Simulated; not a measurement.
# SiC (P6_3mc): V_C (site 1), q = −2, part 2 of 2

Wanted: the geometry of V_C (site 1) at charge −2 in SiC (P6_3mc), and the states that it brings. We take a cell of 108 host atoms with 1 C taken out.

Plane-wave PAW DFT, r2SCAN; relaxation and single points of a defect supercell at fixed charge in a uniform background.

So far: Starting point; Relaxing the atoms, r2SCAN.

**3. Levels and charges at this geometry**

Level of this step: plane-wave PAW DFT, r2SCAN; single point of a charged defect supercell on the structure relaxed with r2SCAN; PAW set soft_1.

Defect states can disperse in a cell of this size, so the energy is taken again at a 2×2×2 shifted mesh, on the relaxed structure. This run also reports how far each state near the gap is spread, and the spin density at the nuclei.

The sampling is now a 2×2×2 shifted mesh.

Input file qm2_M2.point/input.yaml:

```yaml
crystal:
  checkpoint: "../qm2_M2.relax.run"
  host: checkpoint
total_charge: -2
basis:
  ecutwfc: 500
  xc_grid: 2
hamiltonian:
  xc: r2scan
  pseudopotentials: { kind: paw, paw: { folder: soft_1 } }
kpoints:
  mp_grid: { grid: [2, 2, 2], shift: [0.5, 0.5, 0.5] }
magnetization:
  spin_polarized: true
  initial_magnetization: 2
  spin_locking: { lock_magnetization: hard }
scf:
  occupations: { method: fermi_dirac, width: 0.01 }
  max_iter: 80
output:
  forces: true
  eigenvalues: true
  charged_corrections:
    epsilon: [7.09, 7.09, 7.35]
    static_epsilon: [10.43, 10.43, 10.95]
    defect_position: [0.555556, 0.444444, 0.541528]
  eigenstates: { localisation: true }
  populations: true
  efg: {}
  band_densities: [{ bands: [v1, v1] }, { bands: [c1, c1] }]
  write_density: true
  write_potential: true
  volumetric_format: npy
checkpoint:
  read: "../qm2_M2.relax.run"
  write: "../qm2_M2.point.run"
  compress: false
  write_wavefunctions: false
  write_every: 100000
```

On the command line:

```console
$ dft run input.yaml --threads 4 --pin off --max-ram 15073MiB --backend cpu --events-out ev --progress --plain --runs-dir out
```

Numbers of over 12 decimals in the logs are rounded to 6 here.

Output:

```text
[...]
crystal.checkpoint: the structure is that of <dir>, a `relax` run, at its step 8: its result, under r2scan at a charge of -2 e; 107 atoms read, 0 with a starting moment; crystal.structure_sha256 for this input is
[...]
Crystal: 107 atoms, lattice volume = 1066.620 Å³
Basis set: ecut = 500 eV, 27187 PW (Γ), exchange–correlation on 144×144×240 points (8 copies of the dense FFT grid, shifted against one another)
Bands: 323, of which v1, the nominal top of the filled ones, is band 215 counted from 1 (214 counted from 0)
Symmetry: 1 space group operations
[...]
k-points: 4 of 8 (time reversal used)
[...]
Stability of the state it starts from, as read at its close in the collinear treatment: not read, because the mixer in use, unlike msr1, does not test its closes by its own steps (another_mixer); its run was given moments
Starting moments: Σ|m| = 2 μB on 107 of 107 sites; this step starts from the density that it was given
[...]
SCF iter  11: F=-47849.534344 eV  HF=-47849.534344 eV  |F-HF|=2.00e-9  |Δ(HF+E_count)|=   9.50e-9  Δρ=4.95e-7 (↑4.72e-7 ↓4.95e-7)  dr2=7.16e-9  dr2_τ=3.06e-11  dr2_m=1.62e-10  M=2.000 μB ∫|m|=2.171 μB  ethr=5.68e-12  ⟨swp⟩=8.0  Hψ=12871  notcnv=0
SCF 1 converged in 11 iterations: F = -47849.534344 eV  dr2 = 7.16e-9
[...]
this state was not tested for a lower state beside it, because the mixer in use, unlike msr1, does not test its closes by its own steps (another_mixer; see scf.mixing.algorithm and scf.lower_state_search)
SCF converged after 11 iterations
Magnetization: 2.0000 μB (216.0000 up, 214.0000 down)
Absolute magnetization: 2.1763 μB (∫|ρ↑−ρ↓|, with the PAW one-centre terms)
[...]
Per-site moments (μB) at R_I (Å): [(0.000106496, 0.762649), (0.00290422, 0.763753), (2.4107410611788492e-5, 0.760264), [... 104 left out ...]
Free energy (F): -47849.534344 eV
[...]
Internal energy: -47849.534344 eV  (E = F + TS)
E sigma→0 (E₀):  -47849.534344 eV
Fermi energy:    12.224555 (↑ 12.229046, ↓ 12.136604) eV
[...]
--- Forces (eV/Å), atoms counted from 1 ---
  atom   1  Si     0.05614418    -0.02488319     0.05695947
  atom   2  Si    -0.03474193     0.03156282     0.01264803
  [... 20 atoms left out ...]
  atom  23  C     -0.02050912     0.04203580    -0.05238552
  [... 23 atoms left out ...]
  atom  47  C     -0.04349992    -0.03461058     0.01067498
  [... 3 atoms left out ...]
  atom  51  Si    -0.04582407     0.07850053     0.16797964
  [... 1 atom left out ...]
  atom  53  Si    -0.04052950     0.04396205    -0.05424770
  [... 2 atoms left out ...]
  atom  56  C      0.04037719    -0.04067624    -0.02373277
  atom  57  C     -0.06915315     0.07642798     0.04766207
  [... 12 atoms left out ...]
  atom  70  C     -0.04127393    -0.00159964    -0.06401572
  [... 17 atoms left out ...]
  atom  88  Si     0.02687381    -0.11442846    -0.13045918
  [... 3 atoms left out ...]
  atom  92  C      0.02857217     0.07587682    -0.05547131
  [... 7 atoms left out ...]
  atom 100  Si    -0.08968196     0.03017453    -0.08334193
  [... 7 atoms left out ...]
  max |Σ_I F_I| component: 4.02e-2 eV/Å
--- PAW observables at the nuclei: V_zz in 10²¹ V/m², potentials from the cell's mean, atoms counted from 1 ---
  [... 44 lines on atoms farther from the defect left out ...]
  atom  23  C  V_zz =    -0.271815   η = 0.1470   by run symmetry: allowed
            electrostatic potential = -419.721473 V   contact ρ = 865.672151 e/Å³   contact ρ_s (e/Å³): all electrons +0.174593, valence +0.192889
  [... 46 lines on atoms farther from the defect left out ...]
  atom  47  C  V_zz =    +0.695159   η = 0.3956   by run symmetry: allowed
[...]
atom  51  Si V_zz =    -1.834967   η = 0.6108   by run symmetry: allowed
[...]
atom  53  Si V_zz =    -1.562855   η = 0.9702   by run symmetry: allowed
[...]
atom  56  C  V_zz =    +0.786918   η = 0.1979   by run symmetry: allowed
[...]
atom  57  C  V_zz =    -0.246695   η = 0.8491   by run symmetry: allowed
[...]
atom  70  C  V_zz =    +0.721053   η = 0.3266   by run symmetry: allowed
[...]
atom  88  Si V_zz =    +1.078694   η = 0.9893   by run symmetry: allowed
[...]
atom  92  C  V_zz =    +0.670971   η = 0.2985   by run symmetry: allowed
[...]
atom 100  Si V_zz =    -1.721267   η = 0.6796   by run symmetry: allowed
[...]
F Makov-Payne    = n/a  (the rows are of the electrons' constant alone; dft place-levels tells what screens the charge)
[...]
--- Band table (eV; the first three rows and the last of 8) ---
[...]
[... further k-points left out ...]
--- Löwdin populations: 107 sites ---
  site symbol       q [e]    m [muB]
     0     Si      2.9168     0.0002
     1     Si      2.9227     0.0115
  [... 20 atoms left out ...]
    22      C      4.9973     0.0350
  [... 23 atoms left out ...]
    46      C      4.9823     0.0666
  [... 3 atoms left out ...]
    50     Si      3.3888     0.2736
  [... 1 atom left out ...]
    52     Si      3.3740     0.3014
  [... 2 atoms left out ...]
    55      C      4.9898     0.0462
    56      C      4.9929     0.0327
  [... 12 atoms left out ...]
    69      C      4.9798     0.0640
  [... 17 atoms left out ...]
    87     Si      3.3768     0.3231
  [... 3 atoms left out ...]
    91      C      4.9786     0.0620
  [... 7 atoms left out ...]
    99     Si      3.3853     0.2871
  [... 7 atoms left out ...]
  spilling = 0.010834 (of n_electrons = 430.000000)
--- Band densities, each state counted as filled ---
  window                                       electrons  max residual (eV)  cut levels
  bands: [v1, v1]                    1.000000 + 1.000000             2.0e-4           0
  bands: [c1, c1]                    1.000000 + 1.000000             2.0e-4           0
```

Elapsed: 9.5 min, on 4 threads of Arm Neoverse V2, shared host; peak memory 8.8 GiB; 35 min of CPU time.

Under r2SCAN at a 2×2×2 shifted mesh the largest force component on this structure is 0.17 eV/Å, so it isn't at rest in these settings.

From eigenstates.tsv, first k-point; energies on the run's zero. The participation number counts the atoms that a state is spread over, of 107; bands count from 0.

| spin | band | energy (eV) | occupation | participation | largest share on | share |
| --- | --- | --- | --- | --- | --- | --- |
| down | 208 | 9.307 | 1.00 | 60.3 | C103 | 0.04 |
| down | 209 | 9.373 | 1.00 | 57.8 | C57 | 0.06 |
| down | 210 | 9.417 | 1.00 | 71.4 | C47 | 0.03 |
| down | 211 | 9.513 | 1.00 | 52.6 | C11 | 0.05 |
| down | 212 | 9.602 | 1.00 | 75.2 | C9 | 0.02 |
| down | 213 | 11.495 | 1.00 | 13.4 | Si100 | 0.15 |
| down | 214 | 12.579 | 0.00 | 60.3 | Si51 | 0.06 |
| down | 215 | 12.657 | 0.00 | 73.3 | Si88 | 0.04 |
| down | 216 | 12.843 | 0.00 | 49.2 | Si88 | 0.08 |
| down | 217 | 12.957 | 0.00 | 41.8 | Si51 | 0.09 |
| down | 218 | 13.178 | 0.00 | 64.5 | Si51 | 0.04 |
| up | 210 | 9.390 | 1.00 | 71.6 | C47 | 0.03 |
| up | 211 | 9.483 | 1.00 | 54.2 | C11 | 0.05 |
| up | 212 | 9.576 | 1.00 | 76.6 | C9 | 0.02 |
| up | 213 | 11.258 | 1.00 | 11.8 | Si100 | 0.18 |
| up | 214 | 11.714 | 1.00 | 12.7 | Si88 | 0.19 |
| up | 215 | 11.778 | 1.00 | 14.9 | Si51 | 0.14 |
| up | 216 | 12.699 | 0.00 | 80.8 | Si99 | 0.02 |
| up | 217 | 12.757 | 0.00 | 74.3 | Si75 | 0.02 |
| up | 218 | 13.012 | 0.00 | 79.1 | Si51 | 0.03 |
| up | 219 | 13.183 | 0.00 | 73.1 | Si100 | 0.03 |
| up | 220 | 13.332 | 0.00 | 94.7 | Si99 | 0.02 |

Under r2SCAN at the first k-point of a 2×2×2 shifted mesh, the highest filled state is spin up, spread over 15 of 107 atoms, and the lowest empty one, 0.80 eV above it, is spin down, spread over 60 of 107 atoms.

Valence electrons by atom (Löwdin), nearest atoms first, with the excess over far atoms of the same element, which can also hold differences between inequivalent host sites (the log counts sites from 0):

| atom | distance from the centre (Å) | electrons | excess |
| --- | --- | --- | --- |
| Si51 | 1.64 | 3.389 | 0.460 |
| Si88 | 1.66 | 3.377 | 0.448 |
| Si53 | 1.66 | 3.374 | 0.445 |
| Si100 | 1.70 | 3.385 | 0.457 |
| C92 | 2.97 | 4.979 | -0.033 |
| C56 | 2.98 | 4.990 | -0.022 |
| C47 | 2.99 | 4.982 | -0.030 |
| C70 | 3.00 | 4.980 | -0.032 |

The largest moments in the atoms' spheres: Si88 0.08, Si53 0.07, Si100 0.06, Si51 0.06, C47 0.05, C70 0.05 μB.

Isotropic hyperfine couplings from the contact spin densities (Fermi contact term with core polarisation, no dipolar part), the largest:

| atom | isotope | distance from the centre (Å) | contact spin density (e/Å³) | A (MHz) |
| --- | --- | --- | --- | --- |
| Si88 | 29Si | 1.66 | 2.89 | -190.6 |
| Si53 | 29Si | 1.66 | 2.82 | -185.4 |
| Si100 | 29Si | 1.70 | 2.32 | -153.0 |
| Si51 | 29Si | 1.64 | 2.26 | -148.8 |
| C47 | 13C | 2.99 | 0.505 | 42.1 |
| C70 | 13C | 3.00 | 0.460 | 38.3 |
| C92 | 13C | 2.97 | 0.431 | 35.9 |
| C56 | 13C | 2.98 | 0.376 | 31.3 |
| Si76 | 29Si | 4.66 | 0.471 | -31.0 |
| C94 | 13C | 3.05 | 0.218 | 18.2 |

Spin density in the ac plane at fractional y = 0.444, through the centre, with atoms of Si and C within 0.45 Å of it.

Ten even steps from '_' (-0.01 e/Å³) to '@' (0.11 e/Å³), each cell a mean:
```
__________________________________________________
__________________________________________________
__________________________________________________
__________________________________________________
__________________________________________________
__________________________________________________
__________________________..........______________
__________________________________________________
________________________..::--==--..______________
________________________..--##@@%%++::____________
............::..__..----..____--****--____::......
............::..__::##@@##::__..::::..__..::......
__________________..==##**==::....________________
______________________........____________________
__________________________________________________
__________________________________________________
__________________________________________________
__________________________________________________
__________________________________________________
__________________________________________________
__________________________________________________
__________________________________________________
__________________________________________________
__________________________________________________
```
Columns run along a (9.1 Å), rows up along c (14.9 Å). Atoms in or near the plane, at fractional coordinates: Si at (0.23, 0.34), Si at (0.22, 0.67), C at (0.22, 0.21), C at (0.22, 0.54), Si at (0.56, 0.33), Si at (0.54, 0.65), C at (0.56, 0.21), Si at (0.89, 0.33), Si at (0.89, 0.66), C at (0.89, 0.21), C at (0.89, 0.54).

Electrostatic potential energy in the ac plane at fractional y = 0.444, through the centre, with atoms of Si and C within 0.45 Å of it. With pseudopotentials it is smooth inside the atoms' cores, unlike the true potential.

Ten even steps from '0' (-26 eV) to '9' (13 eV), each cell a mean:
```
7778999987789999877789998
9999999999999999999999999
8889999998899999988899999
7668999986679999866789998
7778999987789999876789998
9999999999999999999999999
9998645799998778999985468
8985132278872113798831414
8996121379961431699841214
9999755899996447899986568
9898200588889999888871017
7677412675468999633673127
7678999987789999755799999
9999999999999999999999999
9998644788987446898985458
8985143168871241589831413
8996211379973112699841214
9999756899998657999986568
9888200588885002898871017
7667412676676214776773137
7778999987789999876789999
9999999999999999999999999
8889999998899999988899999
7668999976679999866789998
```
Columns run along a (9.1 Å; values clipped at the 3rd and 97th percentile), rows up along c (14.9 Å). Atoms in or near the plane, at fractional coordinates: Si at (0.23, 0.34), Si at (0.22, 0.67), C at (0.22, 0.21), C at (0.22, 0.54), Si at (0.56, 0.33), Si at (0.54, 0.65), C at (0.56, 0.21), Si at (0.89, 0.33), Si at (0.89, 0.66), C at (0.89, 0.21), C at (0.89, 0.54).

Valence density in the ac plane at fractional y = 0.444, through the centre, with atoms of Si and C within 0.45 Å of it. It is the smooth field of the valence electrons, not physical close to the nuclei.

Ten even steps from '0' (0.1 e/Å³) to '9' (1.7 e/Å³), each cell a mean:
```
1111000011110000012100000
1110000001100000011100000
2331000023320000133210001
3432000124421000234310001
1211000011110000112100000
1110000011100000011100000
2222111122221111122221111
2222101222222112222321012
1011111111121001111111111
0001365210112211100024642
2113799621111111111248994
2124688531111111222247885
1111121111111011111111221
1110000001110000111100000
2222111222221111222221112
3222100232232001332321012
1011111110011111111111111
0001355310012553100024642
1113799621126997311148984
2123688531135886321247874
1111111111111121111111111
1110000001100000011100000
2331000023320000133210001
3442000124421000234310001
```
Columns run along a (9.1 Å), rows up along c (14.9 Å). Atoms in or near the plane, at fractional coordinates: Si at (0.23, 0.34), Si at (0.22, 0.67), C at (0.22, 0.21), C at (0.22, 0.54), Si at (0.56, 0.33), Si at (0.54, 0.65), C at (0.56, 0.21), Si at (0.89, 0.33), Si at (0.89, 0.66), C at (0.89, 0.21), C at (0.89, 0.54).

From the caveats of place-levels on the r2SCAN run of this state at a 2×2×2 shifted mesh, each cut to its opening words:

- charge −2 (2 μB): it parts from the run at its places by a charge that spreads by about 1.4 Å along one vector (1.4 Å or more is wide), by its potential at epsilon [7.09, 7.09, [...]
- charge −2 (2 μB): a band-filling correction moves a carrier to the host's band edge, which changes its energy by -0.047 eV
- charge −2 (2 μB): flagged: stability check not made

**4. Outcome**

| Quantity | Value |
| --- | --- |
| charge | −2 |
| total moment | 2.00 μB, locked in the input |
| energy gained in the first finished relaxation of this state as set up | 4.40 eV, from the randomly displaced start |
| largest displacement from the ideal sites | 0.25 Å |
| atoms nearest to the centre | Si 1.64, Si 1.66, Si 1.66, Si 1.70, C 2.97, C 2.98, C 2.99, C 3.00, C 3.03, C 3.04 Å |
| highest filled state at the first k-point | spin up, spread over 15 of 107 atoms |
| lowest empty state at the first k-point | 0.80 eV above it, spin down, spread over 60 of 107 atoms |

What this shows: At charge −2 the cell relaxes by 4.40 eV from its start (a figure that depends in part on that start) in its first finished relaxation; after the last one (r2SCAN) atoms stand up to 0.25 Å from the ideal sites; at the first k-point the highest filled state is spread over 15 of 107 atoms and the lowest empty one lies 0.80 eV above it. place-levels (r2SCAN) holds charge −2 at 2 μB (lowest) and 0 μB (0.06 eV over the lowest), and puts (−1/−2) at 2.55 eV (with band filling) above the valence top, with a gap of 2.37 eV. The energy fell by 4.396 eV from the randomly displaced start; against the sites as typed, Si51 ends farthest off, by 0.25 Å, once the mean shift is taken out. Against a neutral run at the same places, place-levels reads the difference in charge as wide (1.38 Å where it is widest against the cell, wide from 1.36 Å); the carrier so read can be that of either run. Under r2SCAN at a 2×2×2 shifted mesh, the place-levels run that reads this state adds a band-filling term of -0.05 eV, which it does where it finds carriers beyond a band edge of the host. What this leaves open: r2SCAN makes the gap too small and tends to spread out bound carriers; force components of up to 0.17 eV/Å remain in a run at the final settings.

[Logs are printed without paths, hosts, clocks, repeated set-up lines and the standing remarks that a program may print on its own settings, such as how far it seeks lower states.]

[Hosts, paths, dates, database ids (printed as entryN), source tags and the programs' standing remarks are cut or masked in the printed files.]

[A defect's name tells the site on which it was built; relaxed atoms can leave that site.]

[For some hosts the program warned that the k-mesh of the response run may be too coarse for force constants and the static dielectric constant; such warnings are not shown here.]
